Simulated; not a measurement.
**Collinear magnetic orders of EuClF**

A self-consistent run ends on one state, which hangs on the start. Several orders of EuClF are therefore started and their energies compared.

Program: an electronic-structure code. Level of theory: LDA with U = 7.8 eV on Eu f; plane-wave spin-polarised DFT, collinear, default PAW files, self-consistent single point. Results are calculated unless marked as measured.

**1. The structure**

It takes space group P4/nmm (No. 129, tetragonal). Conventional cell: a = 4.084 Å, b = 4.084 Å, c = 6.979 Å, α = 90.00°, β = 90.00°, γ = 90.00°. Nearest to Eu lie 4 F at 2.50 Å and 6 Cl at 3.06 to 3.91 Å. Cl has 6 Eu at 3.06 to 3.91 Å nearest. Nearest to F lie 4 Eu at 2.50 Å. Farther neighbours and most contacts between anions are not listed.

**2. Run 1 (ferro ++)**

The density is converged from the given moments; the state reached depends on that start.

All moments start parallel, the simplest order.

input.yaml reads:

```yaml
crystal:
  lattice:
    - [4.08367072, 0.0, 0.0]
    - [0.0, 4.08367072, 0.0]
    - [0.0, 0.0, 6.97853229]
  atoms:
    - { symbol: Eu, position: [0.0, 0.5, 0.79401802], spin: 7.0 }
    - { symbol: Eu, position: [0.5, 0.0, 0.20598198], spin: 7.0 }
    - { symbol: Cl, position: [0.0, 0.5, 0.35500378] }
    - { symbol: Cl, position: [0.5, 0.0, 0.64499622] }
    - { symbol: F, position: [0.0, 0.0, 0.0] }
    - { symbol: F, position: [0.5, 0.5, 0.0] }
magnetization:
  spin_polarized: true
kpoints:
  mp_grid: { grid: [6, 6, 4] }
hamiltonian:
  xc: lda
  hubbard: { sites: [{ species: Eu, l: f, u_eff: 7.8 }] }
scf:
  occupations: { method: fermi_dirac, width: 0.05 }
  lower_state_search: "off"
checkpoint:
  write: ground.run
  compress: false
  write_wavefunctions: false
  write_every: 100000
```

Command:

```console
$ dft run input.yaml --threads 4 --pin off --max-ram 8192MiB --backend cpu --events-out ev --progress --plain --runs-dir out
```

Numbers of over 12 decimals in the logs are rounded to 6 here.

The program printed:

```text
Eu: projections on atomic orbitals take those of the free atom [Kr 4d10] 4f7 5s2 5p6 5d0 6s2, of charge +0.00 (hamiltonian.pseudopotentials.projection_atoms); the dataset's partial waves leave at most 1.0e-3 of an orbital's norm unspanned inside its sphere
Cl: projections on atomic orbitals take those of the free atom [Ne] 3s2 3p5, of charge +0.00 (hamiltonian.pseudopotentials.projection_atoms); the dataset's partial waves leave at most 2.1e-7 of an orbital's norm unspanned inside its sphere
F: projections on atomic orbitals take those of the free atom [He] 2s2 2p5, of charge +0.00 (hamiltonian.pseudopotentials.projection_atoms); the dataset's partial waves leave at most 1.6e-8 of an orbital's norm unspanned inside its sphere
Engine: dft, aarch64-unknown-linux-gnu
Pseudopotentials: kind: paw
Pseudopotential: Eu, paw, valence charge 17, recommended cutoff 420 eV (normal), Eu.paw
Pseudopotential: Cl, paw, valence charge 7, recommended cutoff 420 eV (normal), Cl.paw
Pseudopotential: F, paw, valence charge 7, recommended cutoff 420 eV (normal), F.paw
Functional definition: SPW92
  exchange = slater_x
  correlation = pw_c
Crystal: 6 atoms, lattice volume = 116.377 Å³
Basis set: ecut = 420 eV, 2303 PW (Γ)
Bands: 46, of which v1, the nominal top of the filled ones, is band 31 counted from 1 (30 counted from 0)
Symmetry: 16 space group operations
Space group: P4/nmm (ITA 129), of the structure as read, at distance tolerance 4.9e-5 Å
Magnetic group: BNS 129.411 (UNI 1071), of the structure as read, at distance tolerance 4.9e-5 Å
k-points: 30 of 144
Non-local potential: Eu, projectors of the file, l = 0: 3, l = 1: 2, l = 2: 2, l = 3: 3
Non-local potential: Cl, projectors of the file, l = 0: 2, l = 1: 2, l = 2: 2
Non-local potential: F, projectors of the file, l = 0: 2, l = 1: 2, l = 2: 1
PAW form: soft (Blöchl's): semilocal exchange-correlation on the pseudo side does not see the compensation charge
PAW frozen core: Eu, regenerated for the run's functional, and the local potential with it (the file was generated under x = pbe(κ = 0.804, μ = 0.219515), c = pbe(β = 0.066725))
PAW frozen core: Cl, regenerated for the run's functional, and the local potential with it (the file was generated under x = pbe(κ = 0.804, μ = 0.219515), c = pbe(β = 0.066725))
PAW frozen core: F, regenerated for the run's functional, and the local potential with it (the file was generated under x = pbe(κ = 0.804, μ = 0.219515), c = pbe(β = 0.066725))
PAW one-centre angular grid: Eu, 590 points (default); XC on 64 Gauss nodes
PAW one-centre angular grid: Cl, 110 points (default); XC on 64 Gauss nodes
PAW one-centre angular grid: F, 110 points (default); XC on 64 Gauss nodes
Initial density: superposition of atomic densities (chi_scale 0.1, normalization cell, long waves kept whole (reshape's long-wave potential 1.12 eV rms))
Starting moments: Σ|m| = 14 μB on 2 of 6 sites
Initial wavefunctions: pseudopotential atomic-orbital guess
Functional: x = slater, c = lda
SCF iter   1: F=—  HF=-20817.996277 eV  |F-HF|=—  |Δ(HF+E_count)|=         —  Δρ=2.73e-1 (↑2.73e-1 ↓2.03e-1)  dr2=8.49e0  dr2_m=6.00e1  M=14.000 μB ∫|m|=14.456 μB  β_m=1.00  ethr=3.10e-3  ⟨swp⟩=6.3  Hψ=10643  notcnv=0
preconditioner: auto → Resta (q_TF=auto, 2.456 Å⁻¹)  ε∞=4.2  [insulator: Δε(μ)=4.637 eV  Ē_g=14.742 eV  σ=0.050 eV  W_gap=1.00  n_scr=36 (ndim 8)  ℏωp=26.2 eV  f_vac=0.000  D(μ)=0.00/eV (n_scr^D=0)  ε∞_Penn≈4.2]
spin=Collinear: Resta preconditioning applied to the charge; magnetization (m = ρ↑ − ρ↓) channel mixes plain (no charge-response kernel on spin).
SCF iter   2: F=—  HF=-20803.465547 eV  |F-HF|=—  |Δ(HF+E_count)|=    1.45e1  Δρ=4.91e-2 (↑4.91e-2 ↓2.06e-2)  dr2=2.54e0  dr2_m=1.07e0  M=14.000 μB ∫|m|=14.267 μB  β_m=1.00  ethr=3.10e-3  ⟨swp⟩=4.0  Hψ=7239  notcnv=0  defer=296
SCF iter   3: F=—  HF=-20808.969072 eV  |F-HF|=—  |Δ(HF+E_count)|=    5.50e0  Δρ=1.02e-2 (↑1.02e-2 ↓6.03e-3)  dr2=3.43e-1  dr2_m=1.68e-2  M=14.000 μB ∫|m|=14.212 μB  β_m=1.00  ethr=3.10e-3  ⟨swp⟩=5.1  Hψ=7393  notcnv=0  defer=309
SCF iter   4: F=—  HF=-20814.161859 eV  |F-HF|=—  |Δ(HF+E_count)|=    5.19e0  Δρ=4.96e-3 (↑4.96e-3 ↓4.87e-3)  dr2=6.20e-2  dr2_m=9.53e-3  M=14.000 μB ∫|m|=14.200 μB  β_m=0.30  ethr=5.53e-4  ⟨swp⟩=4.8  Hψ=6382  notcnv=0  defer=310
SCF iter   5: F=—  HF=-20817.914958 eV  |F-HF|=—  |Δ(HF+E_count)|=    3.75e0  Δρ=4.79e-3 (↑2.41e-3 ↓4.79e-3)  dr2=8.77e-3  dr2_m=1.31e-2  M=14.000 μB ∫|m|=14.184 μB  β_m=0.30  ethr=1.00e-4  ⟨swp⟩=3.9  Hψ=5721  notcnv=0  defer=305
Mixer restart at iter 5: flushing history
spin-set hold released at iteration 5 (site moments contracting): the magnetisation degrees of freedom join the quasi-Newton model from the next iteration; the mixer history was flushed
SCF iter   6: F=—  HF=-20819.112158 eV  |F-HF|=—  |Δ(HF+E_count)|=    1.20e0  Δρ=4.60e-3 (↑3.06e-3 ↓4.60e-3)  dr2=3.60e-3  dr2_m=1.54e-2  M=14.000 μB ∫|m|=14.176 μB  β_m=0.62  ethr=1.42e-5  ⟨swp⟩=3.5  Hψ=5247  notcnv=0  defer=308
SCF iter   7: F=—  HF=-20820.139097 eV  |F-HF|=—  |Δ(HF+E_count)|=    1.03e0  Δρ=1.50e-3 (↑1.50e-3 ↓1.45e-3)  dr2=5.09e-4  dr2_m=2.14e-3  M=14.000 μB ∫|m|=14.165 μB  β_m=0.72  ethr=5.80e-6  ⟨swp⟩=4.3  Hψ=6408  notcnv=0  defer=310
SCF iter   8: F=—  HF=-20820.141920 eV  |F-HF|=—  |Δ(HF+E_count)|=   2.82e-3  Δρ=8.90e-4 (↑8.90e-4 ↓5.05e-4)  dr2=6.26e-4  dr2_m=3.26e-4  M=14.000 μB ∫|m|=14.164 μB  β_m=0.73  ethr=8.21e-7  ⟨swp⟩=2.9  Hψ=4986  notcnv=0  defer=313
SCF iter   9: F=—  HF=-20820.141840 eV  |F-HF|=—  |Δ(HF+E_count)|=   7.96e-5  Δρ=2.26e-4 (↑2.07e-4 ↓2.26e-4)  dr2=1.27e-4  dr2_m=3.32e-6  M=14.000 μB ∫|m|=14.165 μB  β_m=0.65  ethr=8.21e-7  ⟨swp⟩=2.3  Hψ=4975  notcnv=0  defer=313
SCF iter  10: F=—  HF=-20820.141799 eV  |F-HF|=—  |Δ(HF+E_count)|=   4.10e-5  Δρ=5.07e-5 (↑4.94e-5 ↓5.07e-5)  dr2=7.83e-6  dr2_m=1.47e-7  M=14.000 μB ∫|m|=14.165 μB  β_m=0.82  ethr=2.04e-7  ⟨swp⟩=2.0  Hψ=3848  notcnv=0  defer=313
SCF iter  11: F=—  HF=-20820.141797 eV  |F-HF|=—  |Δ(HF+E_count)|=   2.16e-6  Δρ=6.36e-6 (↑4.73e-6 ↓6.36e-6)  dr2=1.82e-7  dr2_m=4.61e-9  M=14.000 μB ∫|m|=14.165 μB  β_m=0.91  ethr=1.26e-8  ⟨swp⟩=2.0  Hψ=4208  notcnv=0  defer=313
iter 12 met the thresholds in force, and the SCF goes on: an eigenvalue changes by 0.30 meV, over its tolerance of 0.07 meV (output.eigenvalues, Limitations)
SCF iter  12: F=-20820.141797 eV  HF=-20820.141797 eV  |F-HF|=1.92e-8  |Δ(HF+E_count)|=   3.70e-9  Δρ=3.72e-6 (↑3.72e-6 ↓2.20e-6)  dr2=2.21e-8  dr2_m=1.94e-9  M=14.000 μB ∫|m|=14.165 μB  β_m=0.80  ethr=1.61e-10  ⟨swp⟩=15.6  Hψ=14993  notcnv=0
iter 13 met the thresholds in force, and the SCF goes on: an eigenvalue changes by 0.10 meV, over its tolerance of 0.06 meV (output.eigenvalues, Limitations)
SCF iter  13: F=-20820.141797 eV  HF=-20820.141797 eV  |F-HF|=1.20e-9  |Δ(HF+E_count)|=   5.21e-9  Δρ=7.41e-7 (↑7.41e-7 ↓6.25e-7)  dr2=1.47e-9  dr2_m=1.15e-10  M=14.000 μB ∫|m|=14.165 μB  β_m=1.00  ethr=3.57e-11  ⟨swp⟩=1.3  Hψ=7105  notcnv=0
Mixer restart at iter 13: flushing history
SCF iter  14: F=-20820.141797 eV  HF=-20820.141797 eV  |F-HF|=5.69e-9  |Δ(HF+E_count)|=   1.68e-9  Δρ=1.56e-6 (↑1.56e-6 ↓1.09e-6)  dr2=5.01e-9  dr2_m=2.33e-10  M=14.000 μB ∫|m|=14.165 μB  ethr=2.38e-12  ⟨swp⟩=1.7  Hψ=7445  notcnv=0
SCF 1 converged in 14 iterations: F = -20820.141797 eV  dr2 = 5.01e-9
  greatest PAW one-centre occupation: 1.000 electrons in one spin orbital (limit 2), on the Eu atom at site 1 (counted from 0), in its partial waves of l = 0
SCF converged after 14 iterations
an eigenvalue changed by more than its tolerance at an iteration that met the thresholds in force, so the SCF went on 2 times, its first undamped step at iteration 13: the last check found none over its tolerance
Magnetization: 14.0000 μB (38.0000 up, 24.0000 down)
Absolute magnetization: 14.1648 μB (∫|ρ↑−ρ↓|, with the PAW one-centre terms)
Spin contamination: 0.0110 ħ² per cell (⟨S²⟩ above its minimum at these occupations)
Per-site moments (μB) at R_I (Å): [(6.748316, 1.030041), (6.748316, 1.030041), (-0.014787, 1.263766), (-0.014787, 1.263766), (-0.00881959, 1.030041), (-0.00881959, 1.030041)]
Free energy (F): -20820.141797 eV
Harris-Foulkes:  -20820.141797 eV  (|F-HF|=5.69e-9)
Internal energy: -20820.141797 eV  (E = F + TS)
E sigma→0 (E₀):  -20820.141797 eV
Fermi energy:    9.362394 eV
--- Per-component energies (eV) ---
  E_band       = -98.956085
  E_kinetic    = 1430.868550
  E_local      = -5895.521682  (includes V_loc(G=0)·N_el)
  E_nonlocal   = 1193.493587
  E_hartree    = 2337.638758
  E_xc         = -717.441246
  E_vxc        = -847.684568  (∫ρ·V_xc dr)
  E_hubbard    = 0.213055  (on-site DFT+U / exact-exchange correction)
  E_vhub       = -54.217868  (the Hubbard potential's part of the band-sum identity)
  E_paw        = -14015.047092  (= ΣΔE_a)
  E_vpaw       = -601.181306  (= ΣTr[D̂ρ^β])
  E_aug_tail   = 0.004274  (compensation charges beyond the density's cutoff)
  E_ewald      = -5157.227265
  E_core_change = 2.877264  (= ΣΔE_core)
  E_smearing   = -0.000000  (= −TS)
  E_closure    = -0.000000  (closes the sum)
  Σ components = -20820.141797   (vs F -20820.141797, Δ=0.00e0)
Occupation matrices written to <dir>
```

Run time: 9.2 s. Hardware: 4 threads of Arm Neoverse V2, shared host; peak memory 0.64 GiB; 33 s of CPU time.

The column dr2 measures how far the density is from self-consistency, as an energy; F and HF (Harris–Foulkes) agree once it is small.

Site moment by atom:

```
atom  site moment (μB)
 Eu1              6.75
 Eu2              6.75
 Cl3             -0.01
 Cl4             -0.01
  F5             -0.01
  F6             -0.01
```

The run ends ferromagnetic, with moments up to 6.75 μB.

**3. Run 2 (antiferro q=(0,0,1/2) +−−+)**

Wavevectors q are in fractions of the reciprocal vectors of the first cell as typed.

Now an order with opposed moments, at the same cutoff and smearing.

The cell is doubled to 12 atoms to hold this order.

input.yaml, the sections that differ from step 2:

```yaml
crystal:
  lattice:
    - [4.08367072, 0.0, 0.0]
    - [0.0, 4.08367072, 0.0]
    - [0.0, 0.0, 13.95706458]
  atoms:
    - { symbol: Eu, position: [0.0, 0.5, 0.39700901], spin: 7.0 }
    - { symbol: Eu, position: [0.0, 0.5, 0.89700901], spin: -7.0 }
    - { symbol: Eu, position: [0.5, 0.0, 0.10299099], spin: -7.0 }
    - { symbol: Eu, position: [0.5, 0.0, 0.60299099], spin: 7.0 }
    - { symbol: Cl, position: [0.0, 0.5, 0.17750189] }
    - { symbol: Cl, position: [0.0, 0.5, 0.67750189] }
    - { symbol: Cl, position: [0.5, 0.0, 0.32249811] }
    - { symbol: Cl, position: [0.5, 0.0, 0.82249811] }
    - { symbol: F, position: [0.0, 0.0, 0.0] }
    - { symbol: F, position: [0.0, 0.0, 0.5] }
    - { symbol: F, position: [0.5, 0.5, 0.0] }
    - { symbol: F, position: [0.5, 0.5, 0.5] }
kpoints:
  mp_grid: { grid: [6, 6, 2] }
# magnetization, hamiltonian, scf, checkpoint: as in step 2
```

The program printed:

```text
[...]
Crystal: 12 atoms, lattice volume = 232.753 Å³
Basis set: ecut = 420 eV, 4567 PW (Γ)
Bands: 92, of which v1, the nominal top of the filled ones, is band 62 counted from 1 (61 counted from 0)
Symmetry: 16 space group operations
[...]
k-points: 20 of 72
[...]
Starting moments: Σ|m| = 28 μB on 4 of 12 sites
Starting magnetic order: antiferromagnet; a translation exchanges its spin sublattices: spin-degenerate at every k-point
[...]
SCF iter   1: F=—  HF=-41636.056873 eV  |F-HF|=—  |Δ(HF+E_count)|=         —  Δρ=2.41e-1 (↑2.41e-1 ↓2.41e-1)  dr2=1.70e1  dr2_m=1.20e2  M=0.000 μB ∫|m|=28.868 μB  β_m=1.00  ethr=3.10e-3  ⟨swp⟩=6.2  Hψ=7516  notcnv=0  defer=4
[...]
SCF iter  13: F=-41640.282606 eV  HF=-41640.282606 eV  |F-HF|=3.93e-10  |Δ(HF+E_count)|=   8.39e-8  Δρ=7.94e-7 (↑7.94e-7 ↓7.94e-7)  dr2=4.81e-9  dr2_m=1.83e-10  M=0.000 μB ∫|m|=28.300 μB  ethr=8.06e-11  ⟨swp⟩=3.0  Hψ=3958  notcnv=0
SCF 1 converged in 13 iterations: F = -41640.282606 eV  dr2 = 4.81e-9
[...]
SCF converged after 13 iterations
Magnetization: 0.0000 μB (62.0000 up, 62.0000 down)
Absolute magnetization: 28.3006 μB (∫|ρ↑−ρ↓|, with the PAW one-centre terms)
[...]
Per-site moments (μB) at R_I (Å): [(6.748272, 1.030041), (-6.748272, 1.030041), (-6.748272, 1.030041), (6.748272, 1.030041), (0.00728782, 1.263766), (-0.00728782, 1.263766), (-0.00728782, 1.263766), (0.00728782, 1.263766), (0.00849621, 1.030041), (-0.00849621, 1.030041), (0.00849621, 1.030041), (-0.00849621, 1.030041)]
Free energy (F): -41640.282606 eV
[...]
Internal energy: -41640.282606 eV  (E = F + TS)
E sigma→0 (E₀):  -41640.282606 eV
Fermi energy:    9.397005 eV
[...]
Occupation matrices written to <dir>
```

The job ended after 9.2 s (4 threads; peak memory 1.3 GiB; 36 s of CPU time).

Site moment by atom:

```
atom  site moment (μB)
 Eu1              6.75
 Eu2             -6.75
 Eu3             -6.75
 Eu4              6.75
 Cl5              0.01
 Cl6             -0.01
 Cl7             -0.01
 Cl8              0.01
  F9              0.01
 F10             -0.01
 F11              0.01
 F12             -0.01
```

The run ends antiferromagnetic, with moments up to 6.75 μB, 0.0823 meV an atom above the first run in free energy.

**4. Run 3 (antiferro +−)**

A self-consistent run from these starting moments shows which magnetic state they lead to.

input.yaml, the sections that differ from step 3:

```yaml
crystal:
  lattice:
    - [4.08367072, 0.0, 0.0]
    - [0.0, 4.08367072, 0.0]
    - [0.0, 0.0, 6.97853229]
  atoms:
    - { symbol: Eu, position: [0.0, 0.5, 0.79401802], spin: 7.0 }
    - { symbol: Eu, position: [0.5, 0.0, 0.20598198], spin: -7.0 }
    - { symbol: Cl, position: [0.0, 0.5, 0.35500378] }
    - { symbol: Cl, position: [0.5, 0.0, 0.64499622] }
    - { symbol: F, position: [0.0, 0.0, 0.0] }
    - { symbol: F, position: [0.5, 0.5, 0.0] }
kpoints:
  mp_grid: { grid: [6, 6, 4] }
# magnetization, hamiltonian, scf, checkpoint: as in step 3
```

The program printed:

```text
[...]
Crystal: 6 atoms, lattice volume = 116.377 Å³
Basis set: ecut = 420 eV, 2303 PW (Γ)
Bands: 46, of which v1, the nominal top of the filled ones, is band 31 counted from 1 (30 counted from 0)
Symmetry: 8 space group operations
[...]
k-points: 30 of 144 (time reversal used)
[...]
Starting moments: Σ|m| = 14 μB on 2 of 6 sites
[...]
Per-site moments (μB) at R_I (Å): [(6.748347, 1.030041), (-6.748347, 1.030041), (0.00694882, 1.263766), (-0.00694882, 1.263766), (1.243212681979824e-10, 1.030041), (1.2432168448571803e-10, 1.030041)]
Free energy (F): -20820.141667 eV
[...]
Internal energy: -20820.141667 eV  (E = F + TS)
E sigma→0 (E₀):  -20820.141667 eV
Fermi energy:    9.419331 eV
[...]
Occupation matrices written to <dir>
[key lines of the parts left out:]
SCF converged after 12 iterations
Magnetization: 0.0000 μB (31.0000 up, 31.0000 down)
```

Wall time 9.7 s (4 threads); peak memory 0.6 GiB; 38 s of CPU time.

Site moment by atom:

```
atom  site moment (μB)
 Eu1              6.75
 Eu2             -6.75
 Cl3              0.01
 Cl4             -0.01
  F5              0.00
  F6              0.00
```

The run ends antiferromagnetic, with moments up to 6.75 μB.

[end of part 1 of 2]

[Logs and program files are shortened in this print: banners, set-up blocks, solver, clock and traceback lines can be left out without a mark of their own.]

[Logs are printed without paths, hosts, clocks, repeated set-up lines and the standing remarks that a program may print on its own settings, such as how far it seeks lower states.]

[Hosts, paths, dates, database ids (printed as entryN), source tags and the programs' standing remarks are cut or masked in the printed files.]

[Where a cell is said to come from a database of computed structures, the database is the Materials Project.]
